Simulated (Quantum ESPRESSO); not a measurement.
# Grüneisen parameters and expansion of ScF3 (Pm-3m), part 5 of 8

Aim: how the vibrations of ScF3 shift with volume, and the expansion that follows.

Measurements to reproduce:
- volume expansion coefficient -24 1e-6/K near room temperature (given in “Descriptors for thermal expansion in solids”, 2017, arXiv:1701.03966)

Quantum ESPRESSO 7.5; DFT LDA, scalar-relativistic, plane waves, GBRV ultrasoft pseudopotentials.

So far. Step 4 (Ground state at this cell): On a basis chosen for the relaxed cell the pressure is -0.012 GPa, small enough for phonons. Step 5 (Zone-centre response): The Born charges sum to zero within 0.014 e; the rest is removed before use. Acoustic frequencies in this log differ from zero by the error of the sum rule, which ph.x does not impose.

## 6. Forces on a displaced cell

One atom (for the harmonic constants) or a pair of atoms (for the cubic ones) is moved by a few hundredths of an ångström; the forces on all atoms give a column of force constants. The threshold is tight because the forces are small.

System of this step: ScF3. The structure is tetragonal, space group P4mm (No. 99). The conventional cell has a = 7.946 Å, b = 7.946 Å, c = 7.946 Å, α = 90.00°, β = 90.00°, γ = 90.00°. Nearest to Sc lie 6 F at 1.97 to 2.01 Å. Nearest to Sc lie 6 F at 1.99 Å. Sc has 6 F at 1.99 Å nearest. Sc has 6 F at 1.99 Å nearest. Farther neighbours and most contacts between anions are not listed.

File disp-00001.in:

```
&control
   calculation = 'scf'
   prefix = 'x'
   outdir = './tmp'
   pseudo_dir = './pseudo'
   tprnfor = .true.
   disk_io = 'none'
/
&system
   ibrav = 0
   nat = 32
   ntyp = 2
   ecutwfc = 45.0
   ecutrho = 270.0
   occupations = 'fixed'
   nbnd = 130
/
&electrons
   conv_thr = 1.0d-11
   mixing_beta = 0.7
   electron_maxstep = 100
/
ATOMIC_SPECIES
 Sc     44.9559  Sc.upf
 F      18.9984  F.upf
CELL_PARAMETERS angstrom
     7.945953216    0.000000000    0.000000000
     0.000000000    7.945953216    0.000000000
     0.000000000    0.000000000    7.945953216
ATOMIC_POSITIONS crystal
 Sc     0.002517004   0.000000000   0.000000000
 Sc     0.500000000   0.000000000   0.000000000
 Sc     0.000000000   0.500000000   0.000000000
 Sc     0.500000000   0.500000000   0.000000000
 Sc     0.000000000   0.000000000   0.500000000
 Sc     0.500000000   0.000000000   0.500000000
 Sc     0.000000000   0.500000000   0.500000000
 Sc     0.500000000   0.500000000   0.500000000
 F      0.250000000   0.000000000   0.000000000
 F      0.750000000   0.000000000   0.000000000
 F      0.250000000   0.500000000   0.000000000
 F      0.750000000   0.500000000   0.000000000
 F      0.250000000   0.000000000   0.500000000
 F      0.750000000   0.000000000   0.500000000
 F      0.250000000   0.500000000   0.500000000
 F      0.750000000   0.500000000   0.500000000
 F      0.000000000   0.250000000   0.000000000
 F      0.500000000   0.250000000   0.000000000
 F      0.000000000   0.750000000   0.000000000
 F      0.500000000   0.750000000   0.000000000
 F      0.000000000   0.250000000   0.500000000
 F      0.500000000   0.250000000   0.500000000
 F      0.000000000   0.750000000   0.500000000
 F      0.500000000   0.750000000   0.500000000
 F      0.000000000   0.000000000   0.250000000
 F      0.500000000   0.000000000   0.250000000
 F      0.000000000   0.500000000   0.250000000
 F      0.500000000   0.500000000   0.250000000
 F      0.000000000   0.000000000   0.750000000
 F      0.500000000   0.000000000   0.750000000
 F      0.000000000   0.500000000   0.750000000
 F      0.500000000   0.500000000   0.750000000
K_POINTS automatic
 2 2 2 0 0 0
```

Run with:

```bash
$ OMP_NUM_THREADS=1 mpirun -n 4 pw.x -nk 4 -in disp-00001.in > disp-00001.out
```

What it wrote:

```text
[banner, memory and clock lines left out]
Program PWSCF v.7.5

     Message from routine setup:
     using ibrav=0 with symmetry is DISCOURAGED, use correct ibrav instead

     G-vector sticks info

     bravais-lattice index     =            0
     lattice parameter (alat)  =      15.0157  a.u.
     unit-cell volume          =    3385.5919 (a.u.)^3
     number of atoms/cell      =           32
     number of atomic types    =            2
     number of electrons       =       256.00
     number of Kohn-Sham states=          130
     kinetic-energy cutoff     =      45.0000  Ry
     charge density cutoff     =     270.0000  Ry
     scf convergence threshold =      1.0E-11
     mixing beta               =       0.7000
     number of iterations used =            8  plain     mixing
     Exchange-correlation=  SLA  PZ   NOGX NOGC
                           (   1   1   0   0   0   0   0)

     celldm(1)=  15.015675  celldm(2)=   0.000000  celldm(3)=   0.000000
     celldm(4)=   0.000000  celldm(5)=   0.000000  celldm(6)=   0.000000

     crystal axes: (cart. coord. in units of alat)
               a(1) = (   1.000000   0.000000   0.000000 )
               a(2) = (   0.000000   1.000000   0.000000 )
               a(3) = (   0.000000   0.000000   1.000000 )

     reciprocal axes: (cart. coord. in units 2 pi/alat)
               b(1) = (  1.000000  0.000000  0.000000 )
               b(2) = (  0.000000  1.000000  0.000000 )
               b(3) = (  0.000000  0.000000  1.000000 )

     PseudoPot. # 1 for Sc read from file:
     ./pseudo/Sc.upf
     Pseudo is Ultrasoft + core correction, Zval = 11.0
     Using radial grid of  849 points,  6 beta functions with:
                l(1) =   0
                l(2) =   0
                l(3) =   1
                l(4) =   1
                l(5) =   2
                l(6) =   2
     Q(r) pseudized with  6 coefficients,  rinner =    1.200   1.200   1.200
                                                       1.200   1.200

     PseudoPot. # 2 for F  read from file:
     ./pseudo/F.upf
     Pseudo is Ultrasoft, Zval =  7.0
     Using radial grid of  799 points,  4 beta functions with:
                l(1) =   0
                l(2) =   0
                l(3) =   1
                l(4) =   1
     Q(r) pseudized with  8 coefficients,  rinner =    0.950   0.950   0.950

     atomic species   valence    mass     pseudopotential
     Sc               11.00    44.95590     Sc( 1.00)
     F                 7.00    18.99840     F ( 1.00)

      8 Sym. Ops. (no inversion) found

   Cartesian axes

     site n.     atom                  positions (alat units)
         1        Sc     tau(   1) = (   0.0025170   0.0000000   0.0000000  )
         2        Sc     tau(   2) = (   0.5000000   0.0000000   0.0000000  )
         3        Sc     tau(   3) = (   0.0000000   0.5000000   0.0000000  )
         4        Sc     tau(   4) = (   0.5000000   0.5000000   0.0000000  )
         5        Sc     tau(   5) = (   0.0000000   0.0000000   0.5000000  )
         6        Sc     tau(   6) = (   0.5000000   0.0000000   0.5000000  )
         7        Sc     tau(   7) = (   0.0000000   0.5000000   0.5000000  )
         8        Sc     tau(   8) = (   0.5000000   0.5000000   0.5000000  )
         9        F      tau(   9) = (   0.2500000   0.0000000   0.0000000  )
        10        F      tau(  10) = (   0.7500000   0.0000000   0.0000000  )
        11        F      tau(  11) = (   0.2500000   0.5000000   0.0000000  )
        12        F      tau(  12) = (   0.7500000   0.5000000   0.0000000  )
        13        F      tau(  13) = (   0.2500000   0.0000000   0.5000000  )
        14        F      tau(  14) = (   0.7500000   0.0000000   0.5000000  )
        15        F      tau(  15) = (   0.2500000   0.5000000   0.5000000  )
        16        F      tau(  16) = (   0.7500000   0.5000000   0.5000000  )
        17        F      tau(  17) = (   0.0000000   0.2500000   0.0000000  )
        18        F      tau(  18) = (   0.5000000   0.2500000   0.0000000  )
        19        F      tau(  19) = (   0.0000000   0.7500000   0.0000000  )
        20        F      tau(  20) = (   0.5000000   0.7500000   0.0000000  )
        21        F      tau(  21) = (   0.0000000   0.2500000   0.5000000  )
        22        F      tau(  22) = (   0.5000000   0.2500000   0.5000000  )
        23        F      tau(  23) = (   0.0000000   0.7500000   0.5000000  )
        24        F      tau(  24) = (   0.5000000   0.7500000   0.5000000  )
        25        F      tau(  25) = (   0.0000000   0.0000000   0.2500000  )
        26        F      tau(  26) = (   0.5000000   0.0000000   0.2500000  )
        27        F      tau(  27) = (   0.0000000   0.5000000   0.2500000  )
        28        F      tau(  28) = (   0.5000000   0.5000000   0.2500000  )
        29        F      tau(  29) = (   0.0000000   0.0000000   0.7500000  )
        30        F      tau(  30) = (   0.5000000   0.0000000   0.7500000  )
        31        F      tau(  31) = (   0.0000000   0.5000000   0.7500000  )
        32        F      tau(  32) = (   0.5000000   0.5000000   0.7500000  )

     number of k points=     6
                       cart. coord. in units 2pi/alat
        k(    1) = (   0.0000000   0.0000000   0.0000000), wk =   0.2500000
        k(    2) = (   0.0000000   0.0000000  -0.5000000), wk =   0.5000000
        k(    3) = (   0.0000000  -0.5000000  -0.5000000), wk =   0.2500000
        k(    4) = (  -0.5000000  -0.5000000  -0.5000000), wk =   0.2500000
        k(    5) = (  -0.5000000   0.0000000   0.0000000), wk =   0.2500000
        k(    6) = (  -0.5000000   0.5000000   0.0000000), wk =   0.5000000

     Dense  grid:   253887 G-vectors     FFT dimensions: (  80,  80,  80)

     Smooth grid:   138217 G-vectors     FFT dimensions: (  72,  72,  72)

     Initial potential from superposition of free atoms

     starting charge     255.9836, renormalised to     256.0000
     Starting wfcs are  200 randomized atomic wfcs

     per-process dynamical memory:   308.7 Mb

     Self-consistent Calculation

     iteration #  1     ecut=    45.00 Ry     beta= 0.70
     Davidson diagonalization with overlap
     ethr =  1.00E-02,  avg # of iterations =  1.3

     total energy              =   -1923.07501022 Ry
     estimated scf accuracy    <       4.74851688 Ry

     iteration #  2     ecut=    45.00 Ry     beta= 0.70
     Davidson diagonalization with overlap
     ethr =  1.85E-03,  avg # of iterations =  4.8

     total energy              =   -1923.85464548 Ry
     estimated scf accuracy    <       7.24432954 Ry

     iteration #  3     ecut=    45.00 Ry     beta= 0.70
     Davidson diagonalization with overlap
     ethr =  1.85E-03,  avg # of iterations =  4.0

     total energy              =   -1925.32592272 Ry
     estimated scf accuracy    <       0.02381899 Ry

     iteration #  4     ecut=    45.00 Ry     beta= 0.70
     Davidson diagonalization with overlap
     ethr =  9.30E-06,  avg # of iterations =  5.7

     total energy              =   -1925.35282934 Ry
     estimated scf accuracy    <       0.01916498 Ry

     iteration #  5     ecut=    45.00 Ry     beta= 0.70
     Davidson diagonalization with overlap
     ethr =  7.49E-06,  avg # of iterations =  3.8

     total energy              =   -1925.35509325 Ry
     estimated scf accuracy    <       0.00201350 Ry

     iteration #  6     ecut=    45.00 Ry     beta= 0.70
     Davidson diagonalization with overlap
     ethr =  7.87E-07,  avg # of iterations =  4.0

     total energy              =   -1925.35583600 Ry
     estimated scf accuracy    <       0.00012838 Ry

     iteration #  7     ecut=    45.00 Ry     beta= 0.70
     Davidson diagonalization with overlap
     ethr =  5.01E-08,  avg # of iterations =  4.0

     total energy              =   -1925.35585780 Ry
     estimated scf accuracy    <       0.00001761 Ry

     iteration #  8     ecut=    45.00 Ry     beta= 0.70
     Davidson diagonalization with overlap
     ethr =  6.88E-09,  avg # of iterations =  4.0

     total energy              =   -1925.35586221 Ry
     estimated scf accuracy    <       0.00000168 Ry

     iteration #  9     ecut=    45.00 Ry     beta= 0.70
     Davidson diagonalization with overlap
     ethr =  6.54E-10,  avg # of iterations =  4.0

     total energy              =   -1925.35586240 Ry
     estimated scf accuracy    <       0.00000034 Ry

     iteration # 10     ecut=    45.00 Ry     beta= 0.70
     Davidson diagonalization with overlap
     ethr =  1.35E-10,  avg # of iterations =  4.0

     total energy              =   -1925.35586249 Ry
     estimated scf accuracy    <       0.00000004 Ry

     iteration # 11     ecut=    45.00 Ry     beta= 0.70
     Davidson diagonalization with overlap
     ethr =  1.38E-11,  avg # of iterations =  4.0

     total energy              =   -1925.35586250 Ry
     estimated scf accuracy    <          3.8E-09 Ry

     iteration # 12     ecut=    45.00 Ry     beta= 0.70
     Davidson diagonalization with overlap
     ethr =  1.48E-12,  avg # of iterations =  4.3

     total energy              =   -1925.35586250 Ry
     estimated scf accuracy    <          6.0E-10 Ry

     iteration # 13     ecut=    45.00 Ry     beta= 0.70
     Davidson diagonalization with overlap
     ethr =  2.36E-13,  avg # of iterations =  3.3

     total energy              =   -1925.35586250 Ry
     estimated scf accuracy    <          7.6E-11 Ry

     iteration # 14     ecut=    45.00 Ry     beta= 0.70
     Davidson diagonalization with overlap
     ethr =  1.00E-13,  avg # of iterations =  3.8

     End of self-consistent calculation

          k = 0.0000 0.0000 0.0000 ( 17269 PWs)   bands (ev):

   -45.5819 -45.5758 -45.5757 -45.5757 -45.5696 -45.5696 -45.5695 -45.5635
   -25.0863 -25.0851 -25.0851 -25.0799 -25.0784 -25.0784 -25.0783 -25.0781
   -25.0781 -25.0722 -25.0715 -25.0715 -24.5785 -24.5780 -24.5780 -24.5734
   -24.5727 -24.5727 -24.5727 -24.5726 -24.5726 -24.5677 -24.5673 -24.5673
   -20.1378 -20.0365 -20.0350 -20.0349 -19.9359 -19.9343 -19.9343 -19.8547
   -19.8535 -19.8485 -19.8474 -19.8472 -18.9287 -18.9287 -18.9278 -18.9230
   -18.9230 -18.9229 -18.9229 -18.9229 -18.9204 -18.9174 -18.9174 -18.9140
    -3.5782  -3.5761  -3.5749  -3.5748  -3.5658  -3.5643  -3.5642  -3.5286
    -3.5268  -3.5265  -3.5198  -3.5187  -2.8775  -2.8775  -2.8761  -2.8183
    -2.8183  -2.8170  -2.1548  -2.1548  -2.1537  -1.9208  -1.9208  -1.9197
    -1.9197  -1.9196  -1.9178  -1.7350  -1.7350  -1.7283  -1.6736  -1.6736
    -1.6717  -1.6400  -1.6400  -1.6383  -1.6383  -1.6382  -1.6382  -1.6171
    -1.6171  -1.6139  -1.6138  -1.6138  -1.6138  -1.4166  -1.4165  -1.4165
    -1.4165  -1.4108  -1.4108  -1.1605  -1.1594  -1.1594  -1.0258  -1.0248
    -1.0248  -0.9685  -0.9685  -0.9685  -0.9679  -0.9674  -0.9674  -0.9500
    -0.9500  -0.9500  -0.4123  -0.4111  -0.4111  -0.4070  -0.4048  -0.4048
     5.9487   5.9488

          k = 0.0000 0.0000-0.5000 ( 17240 PWs)   bands (ev):

[...]
5.9708   5.9712

          k = 0.0000-0.5000-0.5000 ( 17292 PWs)   bands (ev):

[...]
6.4444   6.4448

          k =-0.5000-0.5000-0.5000 ( 17352 PWs)   bands (ev):

[...]
6.8269   6.8291

          k =-0.5000 0.0000 0.0000 ( 17240 PWs)   bands (ev):

[...]
5.9705   5.9711

          k =-0.5000 0.5000 0.0000 ( 17292 PWs)   bands (ev):

[...]
-2.7684  -2.7515  -2.7492  -2.7350  -2.7266  -2.7099  -2.7096  -2.6997
    -2.6956  -2.6876  -2.6851  -2.6282  -2.5460  -2.5294  -2.5270  -2.5156
    -2.4042  -2.3915  -2.3901  -2.3767  -2.1397  -2.0996  -2.0984  -2.0836
    -2.0680  -2.0503  -2.0492  -2.0244  -2.0158  -2.0142  -2.0137  -2.0068
    -1.3716  -1.3385  -1.3354  -1.3115  -1.3044  -1.3034  -1.3000  -1.2985
    -1.2659  -1.2658  -1.2636  -1.2632  -1.2057  -1.1896  -1.1877  -1.1650
    -0.8544  -0.8130  -0.8125  -0.7999  -0.7979  -0.7869  -0.7851  -0.7774
    -0.7644  -0.7628  -0.7505  -0.7420  -0.6371  -0.6245  -0.6226  -0.6047
     6.4416   6.4457

     highest occupied, lowest unoccupied level (ev):    -0.4048    5.9487

!    total energy              =   -1925.35586250 Ry
     estimated scf accuracy    <          6.0E-12 Ry

     The total energy is the sum of the following terms:
     one-electron contribution =   -1307.57471711 Ry
     hartree contribution      =     747.90211733 Ry
     xc contribution           =    -325.73184257 Ry
     ewald contribution        =   -1039.95142016 Ry

     convergence has been achieved in  14 iterations

     Forces acting on atoms (cartesian axes, Ry/au):

     atom    1 type  1   force =    -0.01531920    0.00000000    0.00000000
     atom    2 type  1   force =     0.00752539    0.00000000    0.00000000
     atom    3 type  1   force =    -0.00058838    0.00000000    0.00000000
     atom    4 type  1   force =     0.00052194    0.00000000    0.00000000
     atom    5 type  1   force =    -0.00058838    0.00000000    0.00000000
     atom    6 type  1   force =     0.00052194    0.00000000    0.00000000
     atom    7 type  1   force =    -0.00018383    0.00000000    0.00000000
     atom    8 type  1   force =     0.00017534    0.00000000    0.00000000
     atom    9 type  2   force =     0.00431992    0.00000000    0.00000000
     atom   10 type  2   force =     0.00344185    0.00000000    0.00000000
     atom   11 type  2   force =    -0.00000062    0.00000000    0.00000000
     atom   12 type  2   force =    -0.00001600    0.00000000    0.00000000
     atom   13 type  2   force =    -0.00000062    0.00000000    0.00000000
     atom   14 type  2   force =    -0.00001600    0.00000000    0.00000000
     atom   15 type  2   force =     0.00000182    0.00000000    0.00000000
     atom   16 type  2   force =    -0.00000391    0.00000000    0.00000000
[...]
atom   25 type  2   force =     0.00060598    0.00000000   -0.00003595
     atom   26 type  2   force =    -0.00056277    0.00000000   -0.00000511
     atom   27 type  2   force =     0.00007830    0.00000000    0.00000307
     atom   28 type  2   force =    -0.00006933    0.00000000   -0.00000182
     atom   29 type  2   force =     0.00060598    0.00000000    0.00003595
     atom   30 type  2   force =    -0.00056277    0.00000000    0.00000511
     atom   31 type  2   force =     0.00007830    0.00000000   -0.00000307
     atom   32 type  2   force =    -0.00006933    0.00000000    0.00000182

     Total force =     0.018053     Total SCF correction =     0.000007
     Message from routine punch:
     Nothing written, as per user request (disk_io='none')
```

It took 4.6 min on 4 MPI ranks of Arm Neoverse V1, shared host.

This step gave:

* gap on the k-mesh: 6.353 eV

Force (size) by element, in eV/Å:

```
element  atoms   mean  spread (r.m.s.)  least  largest
     Sc      8  0.082            0.132  0.005    0.394
      F     24  0.014            0.027  0.000    0.111
```

The atoms with the largest values:

```csv
atom,"x, y, z (Å)",force (eV/Å)
Sc1,"0.02, 0.00, 0.00","-0.394, 0.000, 0.000"
Sc2,"3.97, 0.00, 0.00","0.193, 0.000, 0.000"
F9,"1.99, 0.00, 0.00","0.111, 0.000, 0.000"
F10,"5.96, 0.00, 0.00","0.088, 0.000, 0.000"
F25,"0.00, 0.00, 1.99","0.016, 0.000, -0.001"
F29,"0.00, 0.00, 5.96","0.016, 0.000, 0.001"
F19,"0.00, 5.96, 0.00","0.016, 0.001, 0.000"
F17,"0.00, 1.99, 0.00","0.016, -0.001, 0.000"
```

At this level the gap is 6.35 eV on the k-mesh of the self-consistent run, which can miss the band edges.

## 7. A displaced supercell

One atom (for the harmonic constants) or a pair of atoms (for the cubic ones) is moved by a few hundredths of an ångström; the forces on all atoms give a column of force constants. The threshold is tight because the forces are small.

disp-00002.in, as its differences from disp-00001.in of step 6:

```diff
@@ -30,3 +30,3 @@
 ATOMIC_POSITIONS crystal
- Sc     0.002517004   0.000000000   0.000000000
+ Sc     0.000000000   0.000000000   0.000000000
  Sc     0.500000000   0.000000000   0.000000000
@@ -38,3 +38,3 @@
  Sc     0.500000000   0.500000000   0.500000000
- F      0.250000000   0.000000000   0.000000000
+ F      0.251779791   0.001779791   0.000000000
  F      0.750000000   0.000000000   0.000000000
```

Run with:

```bash
$ OMP_NUM_THREADS=1 mpirun -n 4 pw.x -nk 4 -in disp-00002.in > disp-00002.out
```

What it wrote:

```text
[banner, memory and clock lines left out]
Program PWSCF v.7.5

     Message from routine setup:
     using ibrav=0 with symmetry is DISCOURAGED, use correct ibrav instead

     G-vector sticks info

     bravais-lattice index     =            0
     lattice parameter (alat)  =      15.0157  a.u.
     unit-cell volume          =    3385.5919 (a.u.)^3
     number of atoms/cell      =           32
     number of atomic types    =            2
     number of electrons       =       256.00
[...]
atom    1 type  1   force =     0.00254102    0.00045492    0.00000000
     atom    2 type  1   force =     0.00293337    0.00039826    0.00000000
     atom    3 type  1   force =    -0.00000806   -0.00039178    0.00000000
[...]
atom   31 type  2   force =     0.00000102    0.00003237    0.00008232
     atom   32 type  2   force =     0.00000029    0.00003304   -0.00008341

     Total force =     0.011389     Total SCF correction =     0.000002
     Message from routine punch:
     Nothing written, as per user request (disk_io='none')
[key lines of the parts left out:]
!    total energy              =   -1925.35600420 Ry
convergence has been achieved in  15 iterations
```

Elapsed: 5.1 min, on 4 MPI ranks.

(Continued in part 6 of 8.)

[Logs are printed without paths, hosts, clocks, repeated set-up lines and the standing remarks that a program may print on its own settings, such as how far it seeks lower states.]

[Hosts, paths, dates, database ids (printed as entryN), source tags and the programs' standing remarks are cut or masked in the printed files.]

[A step with changed settings may run another functional than the one named; its input shows which.]

[Of the runs on displaced cells, only some may be shown.]
